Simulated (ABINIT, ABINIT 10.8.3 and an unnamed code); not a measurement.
## InF3 (R-3c): Bethe-Salpeter spectra with ABINIT

Wanted: excitons and ε₂ of InF3 (R-3c), with cost.

Calculated with ABINIT 10.8.3 and the unnamed code; LDA and many-body steps on it, plane waves.

Most raw output is cut from this account.

## Step 1: The structure

It takes space group R-3c (No. 167, trigonal). Conventional cell: a = 5.204 Å, b = 5.204 Å, c = 14.723 Å, α = 90.00°, β = 90.00°, γ = 120.00°. Nearest to In lie 6 F at 2.08 Å. Nearest to F lie 2 In at 2.08 Å. Farther neighbours and most contacts between anions are not listed.

The cell and positions are those that the Materials Project relaxed with its own functionals (PBE, PBE+U or r2SCAN), kept fixed.

## Step 2: Empty states on the mesh, 4×4×4 mesh, 96 bands

This step: ABINIT 10.8.3; DFT, LDA, plane waves, norm-conserving pseudopotentials.

The sums over transitions need many empty states on a uniform mesh; this step solves for them.

File run.abi:

```
acell 3*1.0 Angstrom
rprim 
  2.602141182914 1.502346912402 4.907506134507
  -2.602141182914 1.502346912402 4.907506134507
  0.000000000000 -3.004693824873 4.907506134486
ntypat 2
znucl 49 9
natom 8
typat 1 1 2 2 2 2 2 2
xred 
  0.500000000000 0.500000000000 0.500000000000
  -0.000000000000 0.000000000000 0.000000000000
  0.395709220000 0.750000000000 0.104290780000
  0.750000000000 0.104290780000 0.395709220000
  0.895709220000 0.604290780000 0.250000000000
  0.250000000000 0.895709220000 0.604290780000
  0.604290780000 0.250000000000 0.895709220000
  0.104290780000 0.395709220000 0.750000000000
pp_dirpath "pseudos"
pseudos "In.upf, F.upf"
ecut 36
ngkpt 4 4 4
nshiftk 1
shiftk 0 0 0
kptopt 1
chksymbreak 0
iscf -2
irdden 1
istwfk *1
nband 96
nbdbuf 8
tolwfr 1e-09
nstep 60
prtvol 0
indata_prefix "in"
outdata_prefix "out"
tmpdata_prefix "tmp"
```

Run with:

```console
$ OMP_NUM_THREADS=1 mpirun -n 8 abinit run.abi > log
```

This step gave:

```yaml
gap: 4.010 eV
k_of_the_valence_top: 0.5, 0.5, 0
k_of_the_conduction_bottom: 0, 0, 0
least_direct_gap: 4.042 eV
k_points_computed: 13
lowest_point_of_the_top_converged_band_above_the_valence_top: 33.12 eV
```

On this mesh the gap is 4.010 eV.

The density comes from a self-consistent run that is not shown.

## Step 3: Screening, 4×4×4 mesh, 88 bands, screening to 81.6 eV

The RPA dielectric matrix is built and inverted for each q.

This step: RPA screening on LDA, plane waves, norm-conserving pseudopotentials.

Edit run.abi of step 2 so:

```diff
@@ -26,10 +26,11 @@
 chksymbreak 0
-iscf -2
-irdden 1
 istwfk *1
-nband 96
-nbdbuf 8
-tolwfr 1e-09
-nstep 60
-prtvol 0
+occopt 1
+irdwfk 1
+optdriver 3
+nband 88
+ecuteps 3
+inclvkb 2
+awtr 1
+symchi 1
 indata_prefix "in"
```

This step gave:

```yaml
eps_infinity_with_local_fields_on_this_mesh_along_the_program_s_q_direction: 2.338
the_same_without_local_fields: 2.407
plasma_frequency: 31.72 eV
plane_waves_in_the_screening_matrix: 193
```

Local fields lower ε∞ by 3 %.

## Step 4: Self-energy, 4×4×4 mesh, 88 bands, screening to 81.6 eV

The self-energy is evaluated for the states that the input lists, and the levels follow from it, in one-shot runs by the linearised quasiparticle equation.

This step: G0W0 on LDA, plane waves, norm-conserving pseudopotentials.

Edit run.abi of step 3 so:

```diff
@@ -29,8 +29,17 @@
 irdwfk 1
-optdriver 3
+optdriver 4
 nband 88
+gwcalctyp 0
+ecutsigx 36
+symsigma 1
+nkptgw 2
+kptgw 
+  0.5000000000 0.5000000000 0.0000000000
+  0.0000000000 0.0000000000 0.0000000000
+bdgw 
+  41 44
+  41 44
 ecuteps 3
-inclvkb 2
-awtr 1
-symchi 1
+irdscr 1
+ppmodel 1
 indata_prefix "in"
```

Numbers from this step:

```yaml
g0w0_gap_on_the_points_computed: 8.137 eV
starting_gap_on_the_mesh: 4.010 eV
k_of_the_valence_top: 0.5, 0.5, 0
k_of_the_conduction_bottom: 0, 0, 0
least_direct_g0w0_gap_on_the_computed_points: 8.187 eV
```

The gap on the mesh goes from 4.01 eV to 8.14 eV, a correction of +4.13 eV.

The gap opens by 4.127 eV; the next steps shift the empty bands rigidly by 4.127 eV.

## Step 5: Excitons

Light makes an electron and a hole together. The Bethe-Salpeter equation adds their screened attraction and their exchange, in a window of bands around the gap.

This step: Bethe-Salpeter equation on LDA with a scissors shift, plane waves, norm-conserving pseudopotentials.

Edit run.abi of step 4 so:

```diff
@@ -29,17 +29,17 @@
 irdwfk 1
-optdriver 4
-nband 88
-gwcalctyp 0
-ecutsigx 36
-symsigma 1
-nkptgw 2
-kptgw 
-  0.5000000000 0.5000000000 0.0000000000
-  0.0000000000 0.0000000000 0.0000000000
-bdgw 
-  41 44
-  41 44
+optdriver 99
+bs_calctype 1
+mbpt_sciss 4.127 eV
+bs_loband 25
+nband 44
+bs_exchange_term 1
+bs_coulomb_term 11
+bs_coupling 0
+bs_algorithm 1
+bs_freq_mesh 0 14 0.1 eV
+zcut 0.15 eV
 ecuteps 3
+ecutwfn 18
+inclvkb 2
 irdscr 1
-ppmodel 1
 indata_prefix "in"
```

Numbers from this step:

```
direct gap of the transition levels                            : 8.169 eV
transitions in the window                                      : 2304
first strong exciton (over a fiftieth of the strongest listed) : 7.223 eV
lowest state                                                   : 7.115 eV
binding of the lowest state below the direct gap               : 1.054 eV
Coulomb term of one mesh cell                                  : 0.8991 eV
```

The binding is 1.2 times the screened Coulomb term of one mesh cell (0.90 eV), so it is not shown settled.

The lowest state lies at 7.115 eV, 1.054 eV under the direct gap.

Lines within 3 meV are set at the lowest of them, and the highest group, which the list may cut short, is left out. Lines of the exciton spectrum (strongest = 100):

| position (eV) | lines merged | oscillator strength, relative |
| --- | --- | --- |
| 7.115 | 2 | 0.1 |
| 7.223 | 2 | 90 |
| 7.284 | 2 | 1.1 |
| 7.341 | 1 | 100 |
| 7.615 | 2 | 94 |
| 7.723 | 2 | 0.2 |
| 7.848 | 2 | 94 |
| 7.919 | 2 | 0.9 |

The ε₂ has structure finer than the step of the table below, so its rows give means over 0.5 eV, whole bins alone (the curve runs from 0 to 13.9 eV). Peaks (eV: height): BSE 7.30: 1.70, 7.90: 1.61, 9.60: 2.04; no electron-hole interaction 9.50: 1.05, 10.70: 1.57, 11.80: 1.82, 12.90: 1.47; Kohn-Sham, no shift 5.40: 1.05, 6.60: 1.56, 7.70: 1.84, 8.70: 1.46, 9.70: 0.982.

Mean over the three Cartesian directions of q; broadening 0.15 eV; transition window only. Limits: finite bands, cutoff and mesh; no spin-orbit coupling; exciton not shown settled in the k mesh. The ε₂ by photon energy; means over each step:

| photon energy (eV) | BSE | no electron-hole interaction | Kohn-Sham, no shift |
| --- | --- | --- | --- |
| 0.5 | 8.7e-4 | 4.7e-4 | 0.00204 |
| 1.0 | 0.00178 | 9.1e-4 | 0.00429 |
| 1.5 | 0.00279 | 0.00141 | 0.00690 |
| 2.0 | 0.00390 | 0.00196 | 0.0103 |
| 2.5 | 0.00522 | 0.00256 | 0.0151 |
| 3.0 | 0.00682 | 0.00324 | 0.0231 |
| 3.5 | 0.00889 | 0.00403 | 0.0407 |
| 4.0 | 0.0117 | 0.00495 | 0.138 |
| 4.5 | 0.0157 | 0.00613 | 0.278 |
| 5.0 | 0.0218 | 0.00760 | 0.762 |
| 5.5 | 0.0323 | 0.00957 | 0.901 |
| 6.0 | 0.0539 | 0.0123 | 0.949 |
| 6.5 | 0.119 | 0.0163 | 1.36 |
| 7.0 | 0.670 | 0.0229 | 1.21 |
| 7.5 | 1.48 | 0.0363 | 1.54 |
| 8.0 | 1.23 | 0.0955 | 1.50 |
| 8.5 | 0.839 | 0.251 | 1.28 |
| 9.0 | 1.24 | 0.594 | 1.08 |
| 9.5 | 1.57 | 0.966 | 0.882 |
| 10.0 | 1.54 | 0.880 | 0.655 |
| 10.5 | 1.07 | 1.25 | 0.273 |
| 11.0 | 0.979 | 1.29 | 0.201 |
| 11.5 | 0.651 | 1.38 | 0.136 |
| 12.0 | 0.490 | 1.63 | 0.0677 |
| 12.5 | 0.304 | 1.26 | 0.0339 |
| 13.0 | 0.313 | 1.25 | 0.0180 |
| 13.5 | 0.206 | 0.820 | 0.0131 |

## Step 6: Triplet (no exchange term)

Edit run.abi of step 5 so:

```diff
@@ -32,5 +32,5 @@
 mbpt_sciss 4.127 eV
-bs_loband 25
+bs_loband 26
 nband 44
-bs_exchange_term 1
+bs_exchange_term 0
 bs_coulomb_term 11
@@ -38,3 +38,3 @@
 bs_algorithm 1
-bs_freq_mesh 0 14 0.1 eV
+bs_freq_mesh 0 12 0.1 eV
 zcut 0.15 eV
```

The lowest triplet lies at 7.053 eV; without spin-orbit coupling triplets are dark, so no spectrum is read.

## Step 7: Beyond Tamm-Dancoff

Edit run.abi of step 6 so:

```diff
@@ -32,7 +32,7 @@
 mbpt_sciss 4.127 eV
-bs_loband 26
+bs_loband 34
 nband 44
-bs_exchange_term 0
+bs_exchange_term 1
 bs_coulomb_term 11
-bs_coupling 0
+bs_coupling 1
 bs_algorithm 1
```

This step gave:

```yaml
direct_gap_of_the_transition_levels: 8.169 eV
transitions_in_the_window: 1152
lowest_state: 7.14 eV
binding_of_the_lowest_state_below_the_direct_gap: 1.029 eV
coulomb_term_of_one_mesh_cell: 0.8991 eV
```

The binding is 1.1 times the screened Coulomb term of one mesh cell (0.90 eV), so it is not shown settled.

The lowest state lies at 7.140 eV, 1.029 eV under the direct gap.

The ε₂ has structure finer than the step of the table below, so its rows give means over 0.25 eV, whole bins alone (the curve runs from 0 to 11.9 eV). Peaks (eV: height): BSE 7.300: 1.29, 7.900: 1.54, 9.700: 0.948, 11.000: 0.753; no electron-hole interaction 9.500: 1.01, 10.700: 1.42; Kohn-Sham, no shift 5.200: 1.01, 6.600: 1.40, 7.700: 1.11.

Mean over the three Cartesian directions of q; broadening 0.15 eV; transition window only. Limits: finite bands, cutoff and mesh; no spin-orbit coupling; exciton not shown settled in the k mesh. Table of ε₂ by photon energy; means over each step:

| photon energy (eV) | BSE | no electron-hole interaction | Kohn-Sham, no shift |
| --- | --- | --- | --- |
| 0.25 | 2.5e-4 | 1.5e-4 | 7.5e-4 |
| 0.50 | 5.3e-4 | 3.0e-4 | 0.00150 |
| 0.75 | 8.2e-4 | 4.6e-4 | 0.00231 |
| 1.00 | 0.00113 | 6.2e-4 | 0.00316 |
| 1.25 | 0.00141 | 7.9e-4 | 0.00409 |
| 1.50 | 0.00174 | 9.6e-4 | 0.00515 |
| 1.75 | 0.00207 | 0.00112 | 0.00636 |
| 2.00 | 0.00244 | 0.00130 | 0.00778 |
| 2.25 | 0.00283 | 0.00151 | 0.00950 |
| 2.50 | 0.00330 | 0.00170 | 0.0117 |
| 2.75 | 0.00378 | 0.00195 | 0.0145 |
| 3.00 | 0.00434 | 0.00220 | 0.0183 |
| 3.25 | 0.00494 | 0.00245 | 0.0240 |
| 3.50 | 0.00569 | 0.00275 | 0.0334 |
| 3.75 | 0.00654 | 0.00306 | 0.0530 |
| 4.00 | 0.00754 | 0.00340 | 0.119 |
| 4.25 | 0.00873 | 0.00382 | 0.229 |
| 4.50 | 0.0102 | 0.00427 | 0.249 |
| 4.75 | 0.0120 | 0.00478 | 0.384 |
| 5.00 | 0.0144 | 0.00536 | 0.767 |
| 5.25 | 0.0174 | 0.00604 | 0.989 |
| 5.50 | 0.0216 | 0.00685 | 0.835 |
| 5.75 | 0.0275 | 0.00781 | 0.573 |
| 6.00 | 0.0364 | 0.00897 | 0.700 |
| 6.25 | 0.0509 | 0.0104 | 0.859 |
| 6.50 | 0.0785 | 0.0122 | 1.28 |
| 6.75 | 0.143 | 0.0145 | 1.20 |
| 7.00 | 0.383 | 0.0177 | 0.913 |
| 7.25 | 1.06 | 0.0222 | 0.696 |
| 7.50 | 1.02 | 0.0292 | 0.795 |
| 7.75 | 1.15 | 0.0421 | 1.04 |
| 8.00 | 1.30 | 0.0760 | 0.754 |
| 8.25 | 0.726 | 0.184 | 0.553 |
| 8.50 | 0.490 | 0.236 | 0.357 |
| 8.75 | 0.478 | 0.292 | 0.284 |
| 9.00 | 0.653 | 0.558 | 0.174 |
| 9.25 | 0.786 | 0.919 | 0.110 |
| 9.50 | 0.791 | 0.965 | 0.0624 |
| 9.75 | 0.832 | 0.671 | 0.0354 |
| 10.00 | 0.525 | 0.595 | 0.0267 |
| 10.25 | 0.454 | 0.784 | 0.0200 |
| 10.50 | 0.468 | 1.05 | 0.0157 |
| 10.75 | 0.607 | 1.33 | 0.0130 |
| 11.00 | 0.696 | 1.04 | 0.0110 |
| 11.25 | 0.422 | 0.793 | 0.00948 |
| 11.50 | 0.273 | 0.694 | 0.00827 |
| 11.75 | 0.184 | 0.959 | 0.00728 |

## Step 8: Dielectric constant by perturbation theory

This step: unnamed code; DFT, LDA, linear response to an electric field, plane waves, PAW.

The response to a uniform field gives ε∞, a yardstick for the screening that GW builds on its mesh.

File input.yaml:

```yaml
crystal:
  lattice:
    - [2.6021411829, 1.5023469124, 4.9075061345]
    - [-2.6021411829, 1.5023469124, 4.9075061345]
    - [0.0, -3.0046938249, 4.9075061345]
  atoms:
    - { symbol: In, position: [0.5, 0.5, 0.5] }
    - { symbol: In, position: [0.0, 0.0, 0.0] }
    - { symbol: F, position: [0.39570922, 0.75, 0.10429078] }
    - { symbol: F, position: [0.75, 0.10429078, 0.39570922] }
    - { symbol: F, position: [0.89570922, 0.60429078, 0.25] }
    - { symbol: F, position: [0.25, 0.89570922, 0.60429078] }
    - { symbol: F, position: [0.60429078, 0.25, 0.89570922] }
    - { symbol: F, position: [0.10429078, 0.39570922, 0.75] }
kpoints:
  mp_grid: { grid: [6, 6, 6] }
hamiltonian:
  xc: lda
scf:
  occupations: { method: fixed }
dielectric: {}
```

Run with:

```console
$ dft run input.yaml --threads 8 --pin off --max-ram 18432MiB --backend cpu --events-out ev --progress --plain --runs-dir out
```

It took 39 s on 8 threads; peak memory 1.5 GiB; 4.7 min of CPU time.

The field response gives a mean ε∞ of 2.47, which the model screening below takes as its input.

## Step 9: Model screening

This step: ABINIT 10.8.3; Bethe-Salpeter equation on LDA with a scissors shift, plane waves, norm-conserving pseudopotentials.

Edit run.abi of step 7 so:

```diff
@@ -32,9 +32,9 @@
 mbpt_sciss 4.127 eV
-bs_loband 34
+bs_loband 25
 nband 44
 bs_exchange_term 1
-bs_coulomb_term 11
-bs_coupling 1
-bs_algorithm 1
-bs_freq_mesh 0 12 0.1 eV
+bs_coulomb_term 21
+bs_coupling 0
+bs_algorithm 2
+bs_freq_mesh 0 14 0.1 eV
 zcut 0.15 eV
@@ -43,3 +43,6 @@
 inclvkb 2
-irdscr 1
+mdf_epsinf 2.47
+irdden 1
+bs_haydock_niter 300
+bs_haydock_tol -0.02 0
 indata_prefix "in"
```

Run with:

```console
$ OMP_NUM_THREADS=1 mpirun -n 8 abinit run.abi > log
```

This step gave:

```yaml
direct_gap_of_the_transition_levels: 8.169 eV
transitions_in_the_window: 2304
coulomb_term_of_one_mesh_cell: 0.8518 eV
```

The ε₂ has structure finer than the step of the table below, so its rows give means over 0.5 eV, whole bins alone (the curve runs from 0 to 13.9 eV). Peaks (eV: height): BSE 7.40: 1.56, 7.90: 1.67, 8.90: 1.35, 9.70: 1.98; no electron-hole interaction 9.50: 1.05, 10.70: 1.57, 11.80: 1.82, 12.90: 1.47; Kohn-Sham, no shift 5.40: 1.05, 6.60: 1.56, 7.70: 1.84, 8.70: 1.46, 9.70: 0.982.

Mean over the three Cartesian directions of q; broadening 0.15 eV; transition window only. Limits: finite bands, cutoff and mesh; no spin-orbit coupling; exciton not shown settled in the k mesh. Table of ε₂ by photon energy; means over each step:

| photon energy (eV) | BSE | no electron-hole interaction | Kohn-Sham, no shift |
| --- | --- | --- | --- |
| 0.5 | 8.3e-4 | 4.7e-4 | 0.00204 |
| 1.0 | 0.00170 | 9.1e-4 | 0.00429 |
| 1.5 | 0.00268 | 0.00141 | 0.00690 |
| 2.0 | 0.00373 | 0.00196 | 0.0103 |
| 2.5 | 0.00498 | 0.00256 | 0.0151 |
| 3.0 | 0.00651 | 0.00324 | 0.0231 |
| 3.5 | 0.00846 | 0.00403 | 0.0407 |
| 4.0 | 0.0110 | 0.00495 | 0.138 |
| 4.5 | 0.0147 | 0.00613 | 0.278 |
| 5.0 | 0.0202 | 0.00760 | 0.762 |
| 5.5 | 0.0294 | 0.00957 | 0.901 |
| 6.0 | 0.0476 | 0.0123 | 0.949 |
| 6.5 | 0.0970 | 0.0163 | 1.36 |
| 7.0 | 0.446 | 0.0229 | 1.21 |
| 7.5 | 1.37 | 0.0363 | 1.54 |
| 8.0 | 1.38 | 0.0955 | 1.50 |
| 8.5 | 0.808 | 0.251 | 1.28 |
| 9.0 | 1.24 | 0.594 | 1.08 |
| 9.5 | 1.41 | 0.966 | 0.882 |
| 10.0 | 1.63 | 0.880 | 0.655 |
| 10.5 | 1.22 | 1.25 | 0.273 |
| 11.0 | 1.03 | 1.29 | 0.201 |
| 11.5 | 0.692 | 1.38 | 0.136 |
| 12.0 | 0.528 | 1.63 | 0.0677 |
| 12.5 | 0.317 | 1.26 | 0.0339 |
| 13.0 | 0.318 | 1.25 | 0.0180 |
| 13.5 | 0.216 | 0.820 | 0.0131 |

## Step 10: Empty states on the mesh, 4×4×4 mesh, 62 bands

This step: DFT, LDA, plane waves, norm-conserving pseudopotentials.

Edit run.abi of step 9 so:

```diff
@@ -23,26 +23,13 @@
 nshiftk 1
-shiftk 0 0 0
-kptopt 1
+shiftk 0.11 0.21 0.31
+kptopt 3
 chksymbreak 0
+iscf -2
+irdden 1
 istwfk *1
-occopt 1
-irdwfk 1
-optdriver 99
-bs_calctype 1
-mbpt_sciss 4.127 eV
-bs_loband 25
-nband 44
-bs_exchange_term 1
-bs_coulomb_term 21
-bs_coupling 0
-bs_algorithm 2
-bs_freq_mesh 0 14 0.1 eV
-zcut 0.15 eV
-ecuteps 3
-ecutwfn 18
-inclvkb 2
-mdf_epsinf 2.47
-irdden 1
-bs_haydock_niter 300
-bs_haydock_tol -0.02 0
+nband 62
+nbdbuf 4
+tolwfr 1e-09
+nstep 60
+prtvol 0
 indata_prefix "in"
```

Numbers from this step:

```
gap                                                           : 4.082 eV
k of the valence top                                          : -0.4725, 0.0525, -0.4225
k of the conduction bottom                                    : 0.0275, 0.0525, 0.0775
least direct gap                                              : 4.108 eV
k points computed                                             : 64
lowest point of the top converged band, above the valence top : 16.96 eV
```

On this mesh the gap is 4.082 eV.

## Step 11: Shifted k mesh (4×4×4)

This step: Bethe-Salpeter equation on LDA with a scissors shift, plane waves, norm-conserving pseudopotentials.

Edit run.abi of step 10 so:

```diff
@@ -26,10 +26,23 @@
 chksymbreak 0
-iscf -2
+istwfk *1
+occopt 1
+irdwfk 1
+optdriver 99
+bs_calctype 1
+mbpt_sciss 4.127 eV
+bs_loband 25
+nband 44
+bs_exchange_term 1
+bs_coulomb_term 21
+bs_coupling 0
+bs_algorithm 2
+bs_freq_mesh 0 14 0.1 eV
+zcut 0.15 eV
+ecuteps 3
+ecutwfn 18
+inclvkb 2
+mdf_epsinf 2.47
 irdden 1
-istwfk *1
-nband 62
-nbdbuf 4
-tolwfr 1e-09
-nstep 60
-prtvol 0
+bs_haydock_niter 300
+bs_haydock_tol -0.02 0
 indata_prefix "in"
```

This step gave:

```yaml
direct_gap_of_the_transition_levels: 8.234 eV
transitions_in_the_window: 2304
coulomb_term_of_one_mesh_cell: 0.8518 eV
```

[end of part 1 of 2]

[Paths, hosts, dates, memory and timing lines, banners, echoed tables and standing remarks are left out of the program output.]

[Logs are printed without paths, hosts, clocks, repeated set-up lines and the standing remarks that a program may print on its own settings, such as how far it seeks lower states.]

[Runs of the session that timed out or met a known fault of the program may be left out.]

[Hosts, paths, dates, database ids (printed as entryN), source tags and the programs' standing remarks are cut or masked in the printed files.]

[G0W0 gaps are taken among the corrected bands and points alone; a level outside them can change the order at an edge.]

[Where the unnamed code stands beside ABINIT at settings called matched, ABINIT's density can come from a denser mesh and the files from another edition; pairs whose starting gaps differed by over 0.03 eV were left out, so agreement reads better than it is.]
